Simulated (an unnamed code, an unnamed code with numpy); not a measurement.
# SiC (Moissanite 3C) under biaxial strain, [001] free, part 2 of 2

How do the gap, the valleys and the masses of SiC (Moissanite 3C) change in a film strained to its substrate, grown along [001]? The cell was relaxed beforehand at this level; its volume lies 0.1 % under that of the starting entry.

unnamed code; DFT r2SCAN, scalar-relativistic, plane waves, PAW; PAW set soft_1.

So far, gap on the ground-state mesh (eV): step 2 (tight relaxation) 1.71; step 8 (band edges, strain +0.5 %) 1.63; step 10 (band edges, strain -1 %) 1.61; step 12 (band edges, strain +1 %) 1.54; step 14 (band edges, strain -1.5 %) 1.56.

### Step 16. Band edges, strain +1.5 %

input.yaml reads:

```yaml
crystal:
  lattice:
    - [0.0, 2.2110062909, 2.156807022]
    - [2.2110062909, 0.0, 2.156807022]
    - [2.2110062909, 2.2110062909, 0.0]
  atoms:
    - { symbol: Si, position: [0.0, 0.0, 0.0] }
    - { symbol: C, position: [0.75, 0.75, 0.75] }
kpoints:
  mp_grid: { grid: [8, 8, 8] }
hamiltonian:
  xc: r2scan
  pseudopotentials: { kind: paw, paw: { folder: soft_1 } }
scf:
  occupations: { method: gaussian, width: 0.01 }
  n_extra_bands: 8
output:
  eigenvalues: true
  eigenstates:
    kpoints:
      - [0.0, 0.5, 0.5]
      - [0.0, 0.502815141, 0.502815141]
      - [0.002815141, 0.5, 0.502815141]
      - [0.002746132, 0.502746132, 0.5]
      - [0.001990605, 0.501990605, 0.50398121]
      - [-0.001990605, 0.501990605, 0.5]
      - [0.001941809, 0.503932414, 0.501990605]
      - [-0.001941809, 0.500048796, 0.501990605]
      [... 151 more points cut here ...]
checkpoint:
  read: start.run
  write: ck
  compress: false
  write_wavefunctions: false
  write_every: 100000
```

Command:

```
$ dft run input.yaml --threads 4 --pin off --max-ram 9216MiB --backend cpu --events-out ev --progress --plain --runs-dir out
```

It took 1.1 s on 4 threads of Intel Xeon Platinum 8559C (Emerald Rapids), shared host; peak memory 0.38 GiB; 3.7 s of CPU time.

Principal masses from central differences at 0.008 and 0.03 1/Å; none where several bands meet, where no mass tensor could be fitted or where the gap at the point is too small for a parabola. Band extrema:

| band | point | k1 | k2 | k3 | valleys in the zone | degeneracy | E - E_VBM (eV) | direct gap there (eV) | m1 (m_e) | m2 (m_e) | m3 (m_e) | DOS mass of one valley (m_e) | conductivity mass (m_e) | non-parabolicity (1/eV) |
| --- | --- | --- | --- | --- | --- | --- | --- | --- | --- | --- | --- | --- | --- | --- |
| conduction | X | 0 | 0.5 | 0.5 | 2 | 1 | 1.692 | 4.994 | 0.22 | 0.228 | 0.66 | 0.321 | 0.287 | - |
| conduction | X | 0.5 | 0.5 | 0 | 1 | 1 | 1.461 | 5.056 | 0.233 | 0.233 | 0.621 | 0.323 | 0.295 | - |
| valence | Γ | 0 | 0 | 0 | 1 | 1 | 0 | 6.433 | 0.351 | 0.558 | 0.558 | 0.478 | 0.466 | - |

The gap is 1.461 eV, -249 meV against the first member of the series.

### Step 17. Cell, strain -2 %

The cell differs from the one that the last finished run ended in (a 3.089 → 3.070 Å, b 3.089 → 3.070 Å, c 3.127 → 3.019 Å, α 59.6 → 60.5°, β 59.6 → 60.5°, γ 60.8 → 58.9°).

input.yaml, the sections that differ from step 16:

```yaml
crystal:
  lattice:
    - [0.0, 2.1347646947, 2.2059916939]
    - [2.1347646947, 0.0, 2.2059916939]
    - [2.1347646947, 2.1347646947, 0.0]
  atoms:
    - { symbol: Si, position: [0.0, 0.0, 0.0] }
    - { symbol: C, position: [0.75, 0.75, 0.75] }
scf:
  occupations: { method: gaussian, width: 0.02 }
output:
  forces: true
  stress: true
  eigenvalues: true
# kpoints, hamiltonian: as in step 16
# checkpoint: removed
```

Elapsed: 0.6 s, on 4 threads; peak memory 0.4 GiB; 1.9 s of CPU time.

With a free strain of +1.27 %, built into this cell, the stress on the free axis is gone.

### Step 18. Band edges, strain -2 %

input.yaml, the sections that differ from step 17:

```yaml
scf:
  occupations: { method: gaussian, width: 0.01 }
  n_extra_bands: 8
output:
  eigenvalues: true
  eigenstates:
    kpoints:
      - [0.0, 0.5, 0.5]
      - [0.0, 0.502718067, 0.502718067]
      - [0.002718067, 0.5, 0.502718067]
      - [0.002808756, 0.502808756, 0.5]
      - [0.001921963, 0.501921963, 0.503843927]
      - [-0.001921963, 0.501921963, 0.5]
      - [0.00198609, 0.503908054, 0.501921963]
      - [-0.00198609, 0.499935873, 0.501921963]
      [... 204 more points cut here ...]
checkpoint:
  read: start.run
  write: ck
  compress: false
  write_wavefunctions: false
  write_every: 100000
# crystal, kpoints, hamiltonian: as in step 17
```

Elapsed: 1.3 s, on 4 threads; peak memory 0.38 GiB.

Principal masses from central differences at 0.008 and 0.03 1/Å; none where several bands meet, where no mass tensor could be fitted or where the gap at the point is too small for a parabola; further search points (duplicates, points on the flank of a listed extremum, points without a mass tensor) are left out. Band extrema:

| band | point | k1 | k2 | k3 | valleys in the zone | degeneracy | E - E_VBM (eV) | direct gap there (eV) | m1 (m_e) | m2 (m_e) | m3 (m_e) | DOS mass of one valley (m_e) | conductivity mass (m_e) | non-parabolicity (1/eV) |
| --- | --- | --- | --- | --- | --- | --- | --- | --- | --- | --- | --- | --- | --- | --- |
| conduction | X | 0 | 0.5 | 0.5 | 2 | 1 | 1.509 | 5.082 | 0.222 | 0.234 | 0.615 | 0.317 | 0.288 | - |
| conduction | X | 0.5 | 0.5 | 0 | 1 | 1 | 1.826 | 5.05 | 0.217 | 0.217 | 0.672 | 0.316 | 0.28 | - |
| valence | Γ | 0 | 0 | 0 | 1 | 2 | 0 | 7.052 | - | - | - | - | - | - |

The gap is 1.509 eV, -202 meV against the first member of the series.

### Step 19. Cell, strain +2 %

The cell differs from the one that the last finished run ended in (a 3.070 → 3.091 Å, b 3.070 → 3.091 Å, c 3.019 → 3.142 Å, α 60.5 → 59.5°, β 60.5 → 59.5°, γ 58.9 → 61.1°).

input.yaml, the sections that differ from step 18:

```yaml
crystal:
  lattice:
    - [0.0, 2.2218979475, 2.1493587637]
    - [2.2218979475, 0.0, 2.1493587637]
    - [2.2218979475, 2.2218979475, 0.0]
  atoms:
    - { symbol: Si, position: [0.0, 0.0, 0.0] }
    - { symbol: C, position: [0.75, 0.75, 0.75] }
scf:
  occupations: { method: gaussian, width: 0.02 }
output:
  forces: true
  stress: true
  eigenvalues: true
# kpoints, hamiltonian: as in step 18
# checkpoint: removed
```

Elapsed: 0.6 s, on 4 threads; peak memory 0.38 GiB; 1.9 s of CPU time.

With a free strain of -1.33 %, built into this cell, the stress on the free axis is gone.

### Step 20. Band edges, strain +2 %

input.yaml, the sections that differ from step 19:

```yaml
scf:
  occupations: { method: gaussian, width: 0.01 }
  n_extra_bands: 8
output:
  eigenvalues: true
  eigenstates:
    kpoints:
      - [0.0, 0.5, 0.5]
      - [0.0, 0.502829008, 0.502829008]
      - [0.002829008, 0.5, 0.502829008]
      - [0.002736649, 0.502736649, 0.5]
      - [0.002000411, 0.502000411, 0.504000822]
      - [-0.002000411, 0.502000411, 0.5]
      - [0.001935103, 0.503935514, 0.502000411]
      - [-0.001935103, 0.500065308, 0.502000411]
      [... 151 more points cut here ...]
checkpoint:
  read: start.run
  write: ck
  compress: false
  write_wavefunctions: false
  write_every: 100000
# crystal, kpoints, hamiltonian: as in step 19
```

Wall time 1.1 s (4 threads); peak memory 0.38 GiB.

Principal masses from central differences at 0.008 and 0.03 1/Å; none where several bands meet, where no mass tensor could be fitted or where the gap at the point is too small for a parabola. Band extrema:

| band | point | k1 | k2 | k3 | valleys in the zone | degeneracy | E - E_VBM (eV) | direct gap there (eV) | m1 (m_e) | m2 (m_e) | m3 (m_e) | DOS mass of one valley (m_e) | conductivity mass (m_e) | non-parabolicity (1/eV) |
| --- | --- | --- | --- | --- | --- | --- | --- | --- | --- | --- | --- | --- | --- | --- |
| conduction | X | 0 | 0.5 | 0.5 | 2 | 1 | 1.688 | 4.976 | 0.218 | 0.23 | 0.669 | 0.322 | 0.288 | - |
| conduction | X | 0.5 | 0.5 | 0 | 1 | 1 | 1.382 | 5.059 | 0.236 | 0.236 | 0.614 | 0.324 | 0.297 | - |
| valence | Γ | 0 | 0 | 0 | 1 | 1 | 0 | 6.314 | 0.348 | 0.554 | 0.554 | 0.475 | 0.463 | - |

The gap is 1.382 eV, -329 meV against the first member of the series.

### Step 21. The series

This step: DFT r2SCAN, scalar-relativistic, plane waves, PAW; PAW set soft_1 (unnamed code with numpy post-processing).

In-plane strain imposed, axis 001 free. Series, by row:

| imposed strain | strain of the first free axis | strain of the second free axis | pressure (GPa) | volume (Å³/atom) | gap (eV) | VBM | CBM | electron conductivity mass (m_e) | hole conductivity mass (m_e) | next valence level below the top (eV) | next conduction valley above the bottom (eV) |
| --- | --- | --- | --- | --- | --- | --- | --- | --- | --- | --- | --- |
| -0.02 | 0.0127 | - | 6.59 | 10.05 | 1.509 | Γ | X (0,0.5,0.5) | 0.288 | 0.533 | - | 0.3172 |
| -0.015 | 0.00956 | - | 4.86 | 10.12 | 1.56 | Γ | X (0,0.5,0.5) | 0.288 | 0.566 | - | 0.2367 |
| -0.01 | 0.00641 | - | 3.18 | 10.2 | 1.61 | Γ | X (0,0.5,0.5) | 0.288 | 0.618 | 0.1197 | 0.1572 |
| -0.005 | 0.00322 | - | 1.56 | 10.27 | 1.661 | Γ | X (0,0.5,0.5) | 0.288 | 0.673 | 0.059 | 0.0783 |
| 0 | 0 | - | 0 | 10.34 | 1.71 | Γ | X (0,-0.5,-0.5) | 0.288 | 0.527 | - | - |
| 0.005 | -0.00327 | - | -1.51 | 10.41 | 1.625 | Γ | X (0.5,0.5,0) | 0.29 | - | 0.0575 | 0.0777 |
| 0.01 | -0.00657 | - | -2.97 | 10.47 | 1.542 | Γ | X (0.5,0.5,0) | 0.292 | 0.469 | 0.1132 | 0.1546 |
| 0.015 | -0.00988 | - | -4.39 | 10.54 | 1.461 | Γ | X (0.5,0.5,0) | 0.295 | 0.466 | - | 0.2306 |
| 0.02 | -0.0133 | - | -5.74 | 10.61 | 1.382 | Γ | X (0.5,0.5,0) | 0.297 | 0.463 | - | 0.3066 |

### Step 22. Summary of results

| Item | Value |
| --- | --- |
| strain -2 % | gap 1.509 eV, electron conductivity mass 0.288 mₑ |
| strain -1.5 % | gap 1.560 eV, electron conductivity mass 0.288 mₑ |
| strain -1 % | gap 1.610 eV, electron conductivity mass 0.288 mₑ |
| strain -0.5 % | gap 1.661 eV, electron conductivity mass 0.288 mₑ |
| strain +0 % | gap 1.710 eV, electron conductivity mass 0.288 mₑ |
| strain +0.5 % | gap 1.625 eV, electron conductivity mass 0.29 mₑ |
| strain +1 % | gap 1.542 eV, electron conductivity mass 0.292 mₑ |
| strain +1.5 % | gap 1.461 eV, electron conductivity mass 0.295 mₑ |
| strain +2 % | gap 1.382 eV, electron conductivity mass 0.297 mₑ |

In words: Under compression the gap changes by -101 meV for each per cent of compression (line through 5 points, worst residual 0 meV). Under tension the gap changes by -164 meV for each per cent of tension (line through 5 points, worst residual 2 meV). At small strain the free axis responds with -0.65 times the imposed strain, which is −2C12/C11 in a cubic crystal. The strain splits the valence top: the next level lies 120 meV below it at -1 % and 113 meV below it at +1 %. Without spin–orbit coupling, spacings that are not well above its splitting, and the hole masses, are not those of the real crystal. The structure type is kept, and no dislocations or phase changes relieve the strain. Valleys keep the names that they have in the unstrained crystal. The electron mass in the table averages three directions; which valleys are lowest decides the masses in and across the plane. Masses in the series are curvatures where the edge is a single band and thermal averages where it is degenerate or crowded, so they are not all alike in kind. Semilocal functionals usually give gaps that are too small, and light masses that are too light along with them. Principal masses come from a fit over all directions and scatter against single directions by up to about 15 % where the bands are not parabolic. The PAW files were made for PBE, whichever functional acts on the valence electrons.

[Launcher and loader lines and one remark on files are left out of these logs.]

[Logs are printed without paths, hosts, clocks, repeated set-up lines and the standing remarks that a program may print on its own settings, such as how far it seeks lower states.]

[Hosts, paths, dates, database ids (printed as entryN), source tags and the programs' standing remarks are cut or masked in the printed files.]
